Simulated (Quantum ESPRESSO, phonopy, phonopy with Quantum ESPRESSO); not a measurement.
# CaSe (Fm-3m): a volume series of phonon spectra, part 2 of 2

Aim: how the vibrations of CaSe shift with volume, and the expansion that follows.

Measurements to reproduce:
- heat capacity C_P per formula unit 48.1 J/mol/K near room temperature (given in “High-Throughput Prediction of Finite-Temperature Properties using the Quasi-Harmonic Approximation”, 2016, arXiv:1603.06924)

Quantum ESPRESSO 7.5; DFT LDA, scalar-relativistic, plane waves, GBRV ultrasoft pseudopotentials.

So far. Step 17 (Ground state at this cell, V/V0 1.03): The run ends at a pressure of -1.60 GPa. Step 18 (Born charges and dielectric tensor): The Born charges sum to zero within 0.0074 e; the rest is removed before use. Acoustic frequencies in this log differ from zero by the error of the sum rule, which ph.x does not impose.

The database entry behind the starting cell differs from later determinations by our own check (0.1 to 0.3 % short, probably kX units), so it need not match the best structure at ambient conditions.

### 19. Forces on a displaced cell

System of this step: CaSe. The structure is orthorhombic, space group Imm2 (No. 44). The conventional cell has a = 8.271 Å, b = 11.697 Å, c = 8.271 Å, α = 90.00°, β = 90.00°, γ = 90.00°. Nearest to Ca lie 6 Se at 2.91 to 2.94 Å. Ca has 6 Se at 2.92 Å nearest. Nearest to Ca lie 6 Se at 2.92 Å. Nearest to Se lie 6 Ca at 2.92 Å. Farther neighbours and most contacts between anions are not listed.

disp-00001.in reads:

```
 &control
    calculation='scf',
    prefix='x',
    outdir='./tmp',
    pseudo_dir='./pseudo',
    tprnfor=.true.,
    disk_io='none',
 /
 &system
    ibrav=0,
    nat=16,
    ntyp=2,
    ecutwfc=40.0,
    ecutrho=240.0,
    occupations='fixed',
    nbnd=66,
 /
 &electrons
    conv_thr=1.0d-11,
    mixing_beta=0.7,
    electron_maxstep=100,
 /
ATOMIC_SPECIES
 Ca     40.0780  Ca.upf
 Se     78.9710  Se.upf
CELL_PARAMETERS angstrom
     0.000000000    5.848636415    5.848636415
     5.848636415    0.000000000    5.848636415
     5.848636415    5.848636415    0.000000000
ATOMIC_POSITIONS crystal
 Ca     0.002418023   0.000000000   0.000000000
 Ca     0.500000000   0.000000000   0.000000000
 Ca     0.000000000   0.500000000   0.000000000
 Ca     0.500000000   0.500000000   0.000000000
 Ca     0.000000000   0.000000000   0.500000000
 Ca     0.500000000   0.000000000   0.500000000
 Ca     0.000000000   0.500000000   0.500000000
 Ca     0.500000000   0.500000000   0.500000000
 Se     0.250000000   0.250000000   0.250000000
 Se     0.750000000   0.250000000   0.250000000
 Se     0.250000000   0.750000000   0.250000000
 Se     0.750000000   0.750000000   0.250000000
 Se     0.250000000   0.250000000   0.750000000
 Se     0.750000000   0.250000000   0.750000000
 Se     0.250000000   0.750000000   0.750000000
 Se     0.750000000   0.750000000   0.750000000
K_POINTS automatic
 3 3 3 0 0 0
```

Started as:

```console
> OMP_NUM_THREADS=1 mpirun -n 4 pw.x -nk 4 -in disp-00001.in > disp-00001.out
```

The job ended after 93 s (4 MPI ranks of Arm Neoverse V1, shared host; 6.2 min of CPU time).

### 20. Phonons, V/V0 1.03

This step: DFT LDA, scalar-relativistic, plane waves, GBRV ultrasoft pseudopotentials (phonopy with Quantum ESPRESSO 4.10.0 / 7.5).

Elapsed: 99 s, on 8 threads; 13 min of CPU time.

Phonopy, LO-TO term from ph.x's tensors. The phonon branches at the labelled points (cm⁻¹):

```csv
point,branch 1,branch 2,branch 3,branch 4,branch 5,branch 6
Γ,0,0,0,180,180,259
halfway,68,68,131,188,188,216
X,83,83,123,185,185,196
halfway,86,97,121,182,189,197
U,96,115,122,172,198,198
jump to K,96,115,122,172,198,198
halfway,78,101,126,152,193,242
Γ,0,0,0,180,180,259
halfway,79,79,110,170,170,257
L,121,121,154,154,156,254
halfway,111,112,139,163,180,228
W,107,107,126,174,196,196
halfway,92,104,118,181,189,197
X,83,83,123,185,185,196
```

No mode is imaginary beyond numerical noise along the path. The highest zone-centre mode (no LO–TO term) moved by -6.1 % for a volume change of +3.0 %.

The time given is that of the 2 pw.x runs on displaced cells behind this step.

### 21. Self-consistent run, V/V0 0.97

This step: DFT LDA, scalar-relativistic, plane waves, GBRV ultrasoft pseudopotentials (Quantum ESPRESSO 7.5).

System of this step: CaSe. Symmetry: Fm-3m, No. 225, cubic system. Conventional cell: a = 5.733 Å, b = 5.733 Å, c = 5.733 Å, α = 90.00°, β = 90.00°, γ = 90.00°. Nearest to Ca lie 6 Se at 2.87 Å. Nearest to Se lie 6 Ca at 2.87 Å. Farther neighbours and most contacts between anions are not listed.

scf.in reads:

```
 &control
    calculation='scf',
    prefix='x',
    outdir='./tmp',
    pseudo_dir='./pseudo',
    tprnfor=.true.,
    tstress=.true.,
 /
 &system
    ibrav=0,
    nat=2,
    ntyp=2,
    ecutwfc=40.0,
    ecutrho=240.0,
    occupations='fixed',
    nbnd=10,
 /
 &electrons
    conv_thr=1.0d-12,
    mixing_beta=0.7,
    electron_maxstep=100,
 /
ATOMIC_SPECIES
 Ca     40.0780  Ca.upf
 Se     78.9710  Se.upf
CELL_PARAMETERS angstrom
     0.000000000    2.866395620    2.866395620
     2.866395620    0.000000000    2.866395620
     2.866395620    2.866395620    0.000000000
ATOMIC_POSITIONS crystal
 Ca     0.000000000   0.000000000   0.000000000
 Se     0.500000000   0.500000000   0.500000000
K_POINTS automatic
 8 8 8 0 0 0
```

Started as:

```console
> OMP_NUM_THREADS=1 mpirun -n 8 pw.x -nk 8 -in scf.in > scf.out
```

It took 2.8 s on 8 MPI ranks; 22 s of CPU time.

The run ends at a pressure of 1.86 GPa.

### 22. Zone-centre response

ph.in reads:

```
phonons
 &inputph
    prefix='x',
    outdir='./tmp',
    fildyn='x.dyn',
    tr2_ph=1.0d-18,
    epsil=.true.,
 /
0.000000000 0.000000000 0.000000000
```

scf.in is that of step 21.

Started as:

```console
> OMP_NUM_THREADS=1 mpirun -n 8 ph.x -nk 8 -in ph.in > ph.out
```

Run time: 37 s. Hardware: 8 MPI ranks.

The Born charges sum to zero within 0.0088 e; the rest is removed before use. Acoustic frequencies in this log differ from zero by the error of the sum rule, which ph.x does not impose.

### 23. Forces on a displaced cell

System of this step: CaSe. Symmetry: Imm2, No. 44, orthorhombic system. Conventional cell: a = 8.107 Å, b = 11.466 Å, c = 8.107 Å, α = 90.00°, β = 90.00°, γ = 90.00°. Nearest to Ca lie 6 Se at 2.85 to 2.88 Å. Nearest to Ca lie 6 Se at 2.87 Å. Ca has 6 Se at 2.87 Å nearest. Se has 6 Ca at 2.87 Å nearest. Farther neighbours and most contacts between anions are not listed.

disp-00001.in: that of step 19 with these lines changed.

```diff
@@ -26,7 +26,7 @@
 CELL_PARAMETERS angstrom
-     0.000000000    5.848636415    5.848636415
-     5.848636415    0.000000000    5.848636415
-     5.848636415    5.848636415    0.000000000
+     0.000000000    5.732791240    5.732791240
+     5.732791240    0.000000000    5.732791240
+     5.732791240    5.732791240    0.000000000
 ATOMIC_POSITIONS crystal
- Ca     0.002418023   0.000000000   0.000000000
+ Ca     0.002466885   0.000000000   0.000000000
  Ca     0.500000000   0.000000000   0.000000000
```

Started as:

```console
> OMP_NUM_THREADS=1 mpirun -n 4 pw.x -nk 4 -in disp-00001.in > disp-00001.out
```

It took 87 s on 4 MPI ranks.

### 24. Lattice dynamics at this volume, V/V0 0.97

This step: DFT LDA, scalar-relativistic, plane waves, GBRV ultrasoft pseudopotentials (phonopy with Quantum ESPRESSO 4.10.0 / 7.5).

It took 98 s on 8 threads; 12 min of CPU time.

Phonopy, LO-TO term from ph.x's tensors. Phonon branches along the path, in cm⁻¹:

```csv
point,branch 1,branch 2,branch 3,branch 4,branch 5,branch 6
Γ,0,0,0,204,204,276
halfway,69,69,147,213,213,230
X,83,83,122,211,211,225
halfway,88,99,121,208,214,225
U,102,115,129,197,221,226
jump to K,102,115,129,197,221,226
halfway,79,114,138,173,218,258
Γ,0,0,0,204,204,276
halfway,88,88,118,193,193,274
L,134,134,168,174,174,271
halfway,119,120,149,185,205,248
W,107,107,138,194,223,223
halfway,92,110,119,205,216,225
X,83,83,122,211,211,225
```

No mode is imaginary beyond numerical noise along the path. The highest zone-centre mode (no LO–TO term) moved by +6.3 % for a volume change of -3.0 %.

The time given is that of the 2 pw.x runs on displaced cells behind this step.

### 25. Ground state at this cell, V/V0 1.05

This step: DFT LDA, scalar-relativistic, plane waves, GBRV ultrasoft pseudopotentials (Quantum ESPRESSO 7.5).

System of this step: CaSe. It takes space group Fm-3m (No. 225, cubic). Conventional cell: a = 5.886 Å, b = 5.886 Å, c = 5.886 Å, α = 90.00°, β = 90.00°, γ = 90.00°. Ca has 6 Se at 2.94 Å nearest. Nearest to Se lie 6 Ca at 2.94 Å. Farther neighbours and most contacts between anions are not listed.

scf.in: that of step 22 with these lines changed.

```diff
@@ -26,5 +26,5 @@
 CELL_PARAMETERS angstrom
-     0.000000000    2.866395620    2.866395620
-     2.866395620    0.000000000    2.866395620
-     2.866395620    2.866395620    0.000000000
+     0.000000000    2.943124629    2.943124629
+     2.943124629    0.000000000    2.943124629
+     2.943124629    2.943124629    0.000000000
 ATOMIC_POSITIONS crystal
```

Started as:

```console
> OMP_NUM_THREADS=1 mpirun -n 8 pw.x -nk 8 -in scf.in > scf.out
```

The job ended after 2.9 s (8 MPI ranks).

The run ends at a pressure of -2.54 GPa.

### 26. Zone-centre response

ph.in is that of step 22.

scf.in is that of step 25.

Started as:

```console
> OMP_NUM_THREADS=1 mpirun -n 8 ph.x -nk 8 -in ph.in > ph.out
```

Elapsed: 39 s, on 8 MPI ranks.

The Born charges sum to zero within 0.0071 e; the rest is removed before use. Acoustic frequencies in this log differ from zero by the error of the sum rule, which ph.x does not impose.

### 27. Forces on a displaced cell

System of this step: CaSe. It takes space group Imm2 (No. 44, orthorhombic). The conventional cell has a = 8.324 Å, b = 11.772 Å, c = 8.324 Å, α = 90.00°, β = 90.00°, γ = 90.00°. Nearest to Ca lie 6 Se at 2.93 to 2.96 Å. Ca has 6 Se at 2.94 Å nearest. Nearest to Ca lie 6 Se at 2.94 Å. Nearest to Se lie 6 Ca at 2.94 Å. Farther neighbours and most contacts between anions are not listed.

disp-00001.in: that of step 23 with these lines changed.

```diff
@@ -26,7 +26,7 @@
 CELL_PARAMETERS angstrom
-     0.000000000    5.732791240    5.732791240
-     5.732791240    0.000000000    5.732791240
-     5.732791240    5.732791240    0.000000000
+     0.000000000    5.886249259    5.886249259
+     5.886249259    0.000000000    5.886249259
+     5.886249259    5.886249259    0.000000000
 ATOMIC_POSITIONS crystal
- Ca     0.002466885   0.000000000   0.000000000
+ Ca     0.002402572   0.000000000   0.000000000
  Ca     0.500000000   0.000000000   0.000000000
```

Started as:

```console
> OMP_NUM_THREADS=1 mpirun -n 4 pw.x -nk 4 -in disp-00001.in > disp-00001.out
```

Elapsed: 100 s, on 4 MPI ranks.

### 28. Phonons, V/V0 1.05

This step: DFT LDA, scalar-relativistic, plane waves, GBRV ultrasoft pseudopotentials (phonopy with Quantum ESPRESSO 4.10.0 / 7.5).

The job ended after 100 s (8 threads).

Phonopy, LO-TO term from ph.x's tensors. Phonon branches along the path, in cm⁻¹:

```csv
point,branch 1,branch 2,branch 3,branch 4,branch 5,branch 6
Γ,0,0,0,172,172,253
halfway,68,68,126,180,180,211
X,83,83,122,176,176,187
halfway,86,96,120,174,181,188
U,94,115,120,164,190,192
jump to K,94,115,120,164,190,192
halfway,78,97,122,145,185,237
Γ,0,0,0,172,172,253
halfway,77,77,108,163,163,251
L,116,116,147,147,153,249
halfway,108,110,136,156,172,222
W,107,107,122,168,187,187
halfway,92,102,118,174,181,188
X,83,83,122,176,176,187
```

No mode is imaginary beyond numerical noise along the path. The highest zone-centre mode (no LO–TO term) moved by -10.1 % for a volume change of +5.0 %.

The time given is that of the 2 pw.x runs on displaced cells behind this step.

### 29. Mode Grüneisen parameters

This step: DFT LDA, scalar-relativistic, plane waves, GBRV ultrasoft pseudopotentials (phonopy 4.10.0).

Numbers from this step:

* share of modes with a negative Grüneisen parameter: 0.002

Mean Grüneisen, by row:

```csv
T (K),heat-capacity-weighted mean,root mean square
50,1.149,1.333
100,1.36,1.517
200,1.426,1.57
300,1.438,1.579
500,1.445,1.584
800,1.447,1.585
```

The mean mode Grueneisen parameter by wavenumber:

```csv
wavenumber (cm⁻¹),mean mode Grueneisen parameter
4,-
13,-
22,0.185
31,1.66
40,0.657
49,1.15
58,0.643
67,0.67
76,0.918
85,0.531
94,0.742
102,0.856
111,1.01
120,1.17
129,1.19
138,1.21
147,1.32
156,1.62
165,2.13
174,2.14
183,2.11
192,2.1
201,2.1
210,2.08
218,1.8
227,1.49
236,1.3
245,1.18
254,1.15
263,1.11
```

Volume series, by row:

```csv
V/V0,V (Å³/atom),pressure (GPa),E - E0 (meV/atom),gap (eV),zero-point energy (meV/atom),lowest on the path (cm⁻¹),highest at Gamma without the LO-TO term (cm⁻¹)
0.97,23.55,1.86,4.277,1.616,30.68,0,203.6
0.985,23.92,0.892,1.088,1.662,29.98,0,197.5
1,24.28,-0.005,0,1.706,29.28,0,191.4
1.015,24.64,-0.834,0.834,1.747,28.6,0,185.5
1.03,25.01,-1.602,3.545,1.787,27.93,0,179.7
1.05,25.49,-2.538,9.728,1.836,27.07,0,172.1
```

Table of optical frequency at Gamma without the LO-TO term, mode 4 by V/V0:

```csv
V/V0,"optical frequency at Gamma without the LO-TO term, mode 4 (cm⁻¹)"
0.9700,204
0.9850,197
1.0000,191
1.0150,186
1.0300,180
1.0500,172
```

Grüneisen at points, by row:

```csv
point,branch,frequency (cm⁻¹),mode Grüneisen parameter
Γ,4,191.4,2.08
Γ,6,267.4,1.11
X,1,83.3,-0.01
X,3,122.7,-0.01
X,4,197.9,2.22
X,6,210.2,2.32
U,1,98.6,1.01
U,2,115.3,0.05
U,3,125.6,0.87
U,4,184.6,2.25
U,5,209.6,1.81
U,6,211.9,2.19
K,1,98.6,1.01
K,2,115.3,0.05
K,3,125.6,0.87
K,4,184.6,2.25
K,5,209.6,1.81
K,6,211.9,2.19
L,1,127.3,1.8
L,3,161.9,1.19
L,4,163.5,2.07
L,6,262.3,1.09
W,1,107.4,0.05
W,3,131.9,1.59
W,4,183.9,1.79
W,5,209.2,2.17
```

### 30. Free-energy fit

This step gave:

* volume expansion coefficient at 300 K: 43.55 1e-6/K
* isothermal bulk modulus at 300 K: 54.03 GPa
* C_P at 300 K: 24.21 J/mol-atom/K
* Grüneisen parameter at 300 K: 1.471

Energy (each curve on its own zero) against volume; values in meV/atom:

```csv
volume (Å³/atom),static,F at 0 K,F at 300 K,F at 900 K
23.551,4.28,6.03,8.82,17.2
23.915,1.09,2.14,3.87,9.04
24.279,0,0.36,1,2.89
24.643,0.83,0.51,0.05,-1.38
25.008,3.55,2.56,0.97,-3.81
25.493,9.73,7.87,4.75,-4.51
```

Phonopy-qha, vinet fit of F(V) at each temperature; no electronic free energy. Qha vinet, by row:

```csv
T (K),fitted volume (Å³/atom),alpha_V (1e-6/K),B_T (GPa),C_P (J/mol-atom/K),Grueneisen
100,24.45,27.35,56.01,16.61,1.358
150,24.49,35.74,55.54,20.75,1.423
200,24.54,39.75,55.04,22.61,1.448
250,24.59,42.04,54.53,23.61,1.462
300,24.64,43.55,54.03,24.21,1.471
350,24.7,44.67,53.52,24.63,1.478
400,24.75,45.59,53.01,24.93,1.485
450,24.81,46.38,52.5,25.18,1.491
500,24.87,47.1,52,25.38,1.496
550,24.93,47.77,51.5,25.56,1.502
600,24.99,48.41,50.99,25.73,1.507
650,25.05,49.03,50.49,25.89,1.513
700,25.11,49.65,49.99,26.04,1.518
750,25.17,50.25,49.49,26.18,1.523
800,25.24,50.85,49,26.32,1.528
```

Table of volume expansion coefficient, phonopy-qha, Vinet by temperature:

temperature (K), volume expansion coefficient, phonopy-qha, Vinet (1e-6/K) and a bar from the least value:
```
       75       19.9 
      100       27.4 #######
      150       35.7 ###############
      175       38.1 ##################
      225       41.0 ####################
      250       42.0 #####################
      275       42.9 ######################
      325       44.1 #######################
      350       44.7 ########################
      375       45.1 ########################
      425       46.0 #########################
      450       46.4 ##########################
      500       47.1 ##########################
      525       47.4 ###########################
      550       47.8 ###########################
      600       48.4 ############################
      625       48.7 ############################
      650       49.0 ############################
      700       49.6 #############################
      725       50.0 #############################
      775       50.5 ##############################
      800       50.9 ##############################
```

The fit gives a volume expansion of 43.5 × 10⁻⁶/K at 300 K.

### 31. Outcome

```
volume expansion coefficient at 300 K  : 43.55 1e-6/K
isothermal bulk modulus at 300 K       : 54.03 GPa
C_P at 300 K                           : 24.21 J/mol-atom/K
Grüneisen parameter at 300 K           : 1.471
mean mode Grüneisen parameter at 300 K : 1.44
```

In words: Near room temperature CaSe expands by 43.5 × 10⁻⁶/K in volume by LDA, with C_P = 24.2 J/(mol K) per mole of atoms and B_T = 54.0 GPa. The q-mesh is coarse, and the expansion can converge slowly with it. The table stops at 800 K because beyond it the fitted volume comes within 1 % of the largest computed cell, where the fit loses its support. C_P at room temperature is 97 % of the classical 3R an atom. A measured heat capacity per formula unit near room temperature is 48.1 J/mol/K (arXiv:1603.06924); the calculated 48.4 J/mol/K differs by +1 %. The heat-capacity-weighted Grüneisen parameter goes from 1.15 at 50 K to 1.45 at 800 K. Weighting γ by the density of states and each mode's heat capacity at 300 K, modes below 90 cm⁻¹ give about 5 % of the sum of γC that drives the expansion, those up to 180 cm⁻¹ 47 % and the rest 48 %. Among the labelled points γ is largest for branch 6 at X (210 cm⁻¹, 2.3) and most negative for branch 1 at X (83.3 cm⁻¹, -0.01). The supercell is small: only its own wavevectors are exact, and branches between them are interpolated and can be misplaced.

[Logs are printed without paths, hosts, clocks, repeated set-up lines and the standing remarks that a program may print on its own settings, such as how far it seeks lower states.]

[Hosts, paths, dates, database ids (printed as entryN), source tags and the programs' standing remarks are cut or masked in the printed files.]

[A step with changed settings may run another functional than the one named; its input shows which.]

[Of the runs on displaced cells, only some may be shown.]
